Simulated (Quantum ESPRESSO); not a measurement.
## VS2: parallel and opposed starts

Wanted: the moments of VS2 and the energy of each order that was tried.

Program: Quantum ESPRESSO 7.5. Level of theory: PBE; plane waves with GBRV 1.5 PBE potentials, no spin-orbit coupling. Results are calculated unless marked as measured.

## (1) Starting point

It takes space group P-3m1 (No. 164, trigonal). Conventional cell: a = 3.270 Å, b = 3.270 Å, c = 5.933 Å, α = 90.00°, β = 90.00°, γ = 120.00°. Nearest to V lie 6 S at 2.36 Å. Nearest to S lie 3 V at 2.36 Å. Farther neighbours and most contacts between anions are not listed.

Structure file:

```
V S
1.0
     3.26967    0.00000    0.00000
    -1.63483    2.83161    0.00000
     0.00000    0.00000    5.93307
V S
1 2
Cartesian
  0.0000 0.0000 0.0000
  1.6348 0.9439 4.5128
  0.0000 1.8877 1.4202
```

The cell comes from Materials Project 2023-11-01, a database of computed structures, and need not be the stable phase.

## (2) Run 1 (ferro +)

The signs are those of the starting moments on the seeded atoms, the atoms that are given a moment.

ASE passes magmoms on as starting_magnetization. pw.x reads values of 1 or more as Bohr magnetons; where all are smaller, it reads them as fractions of the valence charge.

Input file pw.py:

```python
from ase import Atoms
from ase.calculators.espresso import Espresso, EspressoProfile

atoms = Atoms(['V', 'S', 'S'],
    cell=[[3.26966523, 0.0, 0.0],
         [-1.63483261, 2.83161315, 0.0],
         [0.0, 0.0, 5.93307177]],
    scaled_positions=[[0.0, 0.0, 0.0],
         [0.66666667, 0.33333333, 0.76062333],
         [0.33333333, 0.66666667, 0.23937667]],
    pbc=True,
    magmoms=[2.0, 0.0, 0.0])
input_data = {
    'control': {'calculation': 'scf', 'prefix': 'pwscf', 'outdir': './tmp', 'disk_io': 'nowf', 'tprnfor': True, 'tstress': True},
    'system': {'ecutwfc': 40.0, 'ecutrho': 280.0, 'nbnd': 21, 'occupations': 'smearing', 'smearing': 'fd', 'degauss': 0.00367493, 'nspin': 2},
    'electrons': {'conv_thr': 6e-09, 'electron_maxstep': 150, 'mixing_beta': 0.3},
}
atoms.calc = Espresso(
    profile=EspressoProfile(command='mpirun -n 2 pw.x -nk 2', pseudo_dir='pseudo'),
    pseudopotentials={'V': 'v_pbe_v1.4.uspp.F.UPF', 'S': 's_pbe_v1.4.uspp.F.UPF'},
    input_data=input_data,
    kpts=(8, 8, 4),
    koffset=(0, 0, 0))
atoms.get_potential_energy()
energy = atoms.calc.results['free_energy']
print(f'free energy: {energy:.6f} eV')
print('site moments (muB):', atoms.get_magnetic_moments().round(3))
```

Run with:

```bash
OMP_NUM_THREADS=1 python3 pw.py > pw.log
```

What it wrote:

```text
free energy: -2632.155305 eV
site moments (muB): [ 0.625 -0.034 -0.034]

--- espresso.pwo ---
Program PWSCF v.7.5 starts

Warning: card &CELL ignored
Warning: card &FCP ignored
Warning: card &RISM ignored

     Message from routine setup:
     using ibrav=0 with symmetry is DISCOURAGED, use correct ibrav instead

     K-points division:     npool     =       2
     Subspace diagonalization in iterative solution of the eigenvalue problem:

     G-vector sticks info
     --------------------
     sticks:   dense  smooth     PW     G-vecs:    dense   smooth      PW
     Sum         745     421    121                29387    12693    2125

     Using Slab Decomposition

     bravais-lattice index     =            0
     lattice parameter (alat)  =       6.1788  a.u.
     unit-cell volume          =     370.6922 (a.u.)^3
     number of atoms/cell      =            3
     number of atomic types    =            2
     number of electrons       =        25.00
     number of Kohn-Sham states=           21
     kinetic-energy cutoff     =      40.0000  Ry
     charge density cutoff     =     280.0000  Ry
     scf convergence threshold =      6.0E-09
     mixing beta               =       0.3000
     number of iterations used =            8  plain     mixing
     Exchange-correlation=  SLA  PW   PBX  PBC
                           (   1   4   3   4   0   0   0)

     celldm(1)=   6.178772  celldm(2)=   0.000000  celldm(3)=   0.000000
     celldm(4)=   0.000000  celldm(5)=   0.000000  celldm(6)=   0.000000

     crystal axes: (cart. coord. in units of alat)
               a(1) = (   1.000000   0.000000   0.000000 )
               a(2) = (  -0.500000   0.866025   0.000000 )
               a(3) = (   0.000000   0.000000   1.814581 )

     reciprocal axes: (cart. coord. in units 2 pi/alat)
               b(1) = (  1.000000  0.577350 -0.000000 )
               b(2) = (  0.000000  1.154701  0.000000 )
               b(3) = (  0.000000 -0.000000  0.551091 )

     PseudoPot. # 1 for V  read from file:
     v_pbe_v1.4.uspp.F.UPF
     Pseudo is Ultrasoft + core correction, Zval = 13.0
     Generated by new atomic code, or converted to UPF format
     Using radial grid of  853 points,  6 beta functions with:
                l(1) =   0
                l(2) =   0
                l(3) =   1
                l(4) =   1
                l(5) =   2
                l(6) =   2
     Q(r) pseudized with  8 coefficients,  rinner =    1.100   1.100   1.100
                                                       1.100   1.100

     PseudoPot. # 2 for S  read from file:
     s_pbe_v1.4.uspp.F.UPF
     Pseudo is Ultrasoft + core correction, Zval =  6.0
     Generated by new atomic code, or converted to UPF format
     Using radial grid of  907 points,  6 beta functions with:
                l(1) =   0
                l(2) =   0
                l(3) =   1
                l(4) =   1
                l(5) =   2
                l(6) =   2
     Q(r) pseudized with  8 coefficients,  rinner =    1.300   1.300   1.300
                                                       1.300   1.300

     atomic species   valence    mass     pseudopotential
     V                13.00    50.94150     V ( 1.00)
     S                 6.00    32.06000     S ( 1.00)

     Starting magnetic structure
     atomic species   magnetization
     V               0.154
     S               0.000

     12 Sym. Ops., with inversion, found

   Cartesian axes

     site n.     atom                  positions (alat units)
         1        V      tau(   1) = (   0.0000000   0.0000000   0.0000000  )
         2        S      tau(   2) = (   0.5000000   0.2886751   1.3802125  )
         3        S      tau(   3) = (  -0.0000000   0.5773503   0.4343683  )

     number of k points=    35  Fermi-Dirac smearing, width (Ry)=  0.0037
                       cart. coord. in units 2pi/alat
        k(    1) = (   0.0000000   0.0000000   0.0000000), wk =   0.0039062
        k(    2) = (   0.0000000   0.0000000   0.1377729), wk =   0.0078125
        k(    3) = (   0.0000000   0.0000000  -0.2755457), wk =   0.0039062
        k(    4) = (   0.0000000   0.1443376   0.0000000), wk =   0.0234375
        k(    5) = (   0.0000000   0.1443376   0.1377729), wk =   0.0234375
        [... 30 further k-points ...]

     Dense  grid:    29387 G-vectors     FFT dimensions: (  36,  36,  60)

     Smooth grid:    12693 G-vectors     FFT dimensions: (  25,  25,  45)

     Check: negative core charge=   -0.000001
     Generating pointlists ...
     new r_m :   0.2980 (alat units)  1.8415 (a.u.) for type    1
     new r_m :   0.2980 (alat units)  1.8415 (a.u.) for type    2

     Initial potential from superposition of free atoms

     starting charge      24.9987, renormalised to      25.0000

     negative rho (up, down):  6.066E-04 4.429E-04
     Starting wfcs are   18 randomized atomic wfcs +    3 random wfcs

     Self-consistent Calculation

     iteration #  1     ecut=    40.00 Ry     beta= 0.30
     Davidson diagonalization with overlap
     ethr =  1.00E-02,  avg # of iterations =  5.1

     Threshold (ethr) on eigenvalues was too large:
     Diagonalizing with lowered threshold

     Davidson diagonalization with overlap
     ethr =  6.53E-04,  avg # of iterations =  1.9

     negative rho (up, down):  5.672E-04 6.116E-04

     total energy              =    -193.42501223 Ry
     estimated scf accuracy    <       0.17299139 Ry

     total magnetization       =     0.97 Bohr mag/cell
     absolute magnetization    =     1.33 Bohr mag/cell

     iteration #  2     ecut=    40.00 Ry     beta= 0.30
     Davidson diagonalization with overlap
     ethr =  6.92E-04,  avg # of iterations =  1.9

     negative rho (up, down):  5.077E-04 6.473E-04

     total energy              =    -193.42342421 Ry
     estimated scf accuracy    <       0.18071682 Ry

     total magnetization       =     1.05 Bohr mag/cell
     absolute magnetization    =     1.55 Bohr mag/cell

     iteration #  3     ecut=    40.00 Ry     beta= 0.30
     Davidson diagonalization with overlap
     ethr =  6.92E-04,  avg # of iterations =  1.3

     negative rho (up, down):  4.469E-04 7.674E-04

     total energy              =    -193.45123861 Ry
     estimated scf accuracy    <       0.06074510 Ry

     total magnetization       =     0.90 Bohr mag/cell
     absolute magnetization    =     1.30 Bohr mag/cell

     [... further iterations left out ...]

     iteration # 10     ecut=    40.00 Ry     beta= 0.30
     Davidson diagonalization with overlap
     ethr =  2.25E-08,  avg # of iterations =  2.7

     negative rho (up, down):  4.526E-04 8.269E-04

     total energy              =    -193.45986035 Ry
     estimated scf accuracy    <       0.00000107 Ry

     total magnetization       =     0.68 Bohr mag/cell
     absolute magnetization    =     0.90 Bohr mag/cell

     iteration # 11     ecut=    40.00 Ry     beta= 0.30
     Davidson diagonalization with overlap
     ethr =  4.27E-09,  avg # of iterations =  2.4

     negative rho (up, down):  4.523E-04 8.273E-04

     total energy              =    -193.45986340 Ry
     estimated scf accuracy    <       0.00000024 Ry

     total magnetization       =     0.67 Bohr mag/cell
     absolute magnetization    =     0.88 Bohr mag/cell

     iteration # 12     ecut=    40.00 Ry     beta= 0.30
     Davidson diagonalization with overlap
     ethr =  9.79E-10,  avg # of iterations =  2.1

     negative rho (up, down):  4.522E-04 8.274E-04

     total energy              =    -193.45986353 Ry
     estimated scf accuracy    <       0.00000004 Ry

     total magnetization       =     0.67 Bohr mag/cell
     absolute magnetization    =     0.88 Bohr mag/cell

     iteration # 13     ecut=    40.00 Ry     beta= 0.30
     Davidson diagonalization with overlap
     ethr =  1.58E-10,  avg # of iterations =  2.5

     negative rho (up, down):  4.523E-04 8.272E-04

     Magnetic moment per site  (integrated on atomic sphere of radius R)
     atom   1 (R=0.298)  charge= 10.6763  magn=  0.6248
     atom   2 (R=0.298)  charge=  3.9825  magn= -0.0343
     atom   3 (R=0.298)  charge=  3.9825  magn= -0.0343

     End of self-consistent calculation

     [... lines left out ...]
     the Fermi energy is     8.3271 ev

!    total energy              =    -193.45986357 Ry
     estimated scf accuracy    <          5.7E-09 Ry
     smearing contrib. (-TS)   =      -0.00085655 Ry
     internal energy E=F+TS    =    -193.45900701 Ry

     The total energy is F=E-TS. E is the sum of the following terms:
     one-electron contribution =    -115.66706766 Ry
     hartree contribution      =      66.40032890 Ry
     xc contribution           =     -36.47433002 Ry
     ewald contribution        =    -107.71793824 Ry

     total magnetization       =     0.67 Bohr mag/cell
     absolute magnetization    =     0.88 Bohr mag/cell

     convergence has been achieved in  13 iterations

     negative rho (up, down):  4.523E-04 8.272E-04

     Forces acting on atoms (cartesian axes, Ry/au):

     atom    1 type  1   force =    -0.00000000    0.00000000    0.00000000
     atom    2 type  2   force =     0.00000000    0.00000000   -0.00618314
     atom    3 type  2   force =     0.00000000    0.00000000    0.00618314

     Total force =     0.008744     Total SCF correction =     0.000127

     Computing stress (Cartesian axis) and pressure

     negative rho (up, down):  4.523E-04 8.272E-04
          total   stress  (Ry/bohr**3)                   (kbar)     P=       -8.53
  -0.00016792   0.00000000   0.00000000          -24.70        0.00        0.00
   0.00000000  -0.00016792   0.00000000            0.00      -24.70        0.00
   0.00000000   0.00000000   0.00016179            0.00        0.00       23.80

=------------------------------------------------------------------------------=
   JOB DONE.
=------------------------------------------------------------------------------=
```

Elapsed: 28 s, on 2 MPI ranks of Arm Neoverse V1, shared host; peak memory 0.33 GiB; 56 s of CPU time.

Spin moment in the atom's sphere by atom:

```
atom  spin moment in the atom's sphere (μB)
  V1                                  0.625
  S2                                 -0.034
  S3                                 -0.034
```

Numbers from this step:

- smearing term TS: 0.01165 eV
- pressure: -0.8535 GPa
- magnetization: 0.674 μB
- absolute magnetization: 0.882 μB
- final state: ferromagnetic

[end of part 1 of 3]

[Logs and program files are shortened in this print: banners, set-up blocks, solver, clock and traceback lines can be left out without a mark of their own.]

[Logs are printed without paths, hosts, clocks, repeated set-up lines and the standing remarks that a program may print on its own settings, such as how far it seeks lower states.]

[Hosts, paths, dates, database ids (printed as entryN), source tags and the programs' standing remarks are cut or masked in the printed files.]

[Where a cell is said to come from a database of computed structures, the database is the Materials Project.]
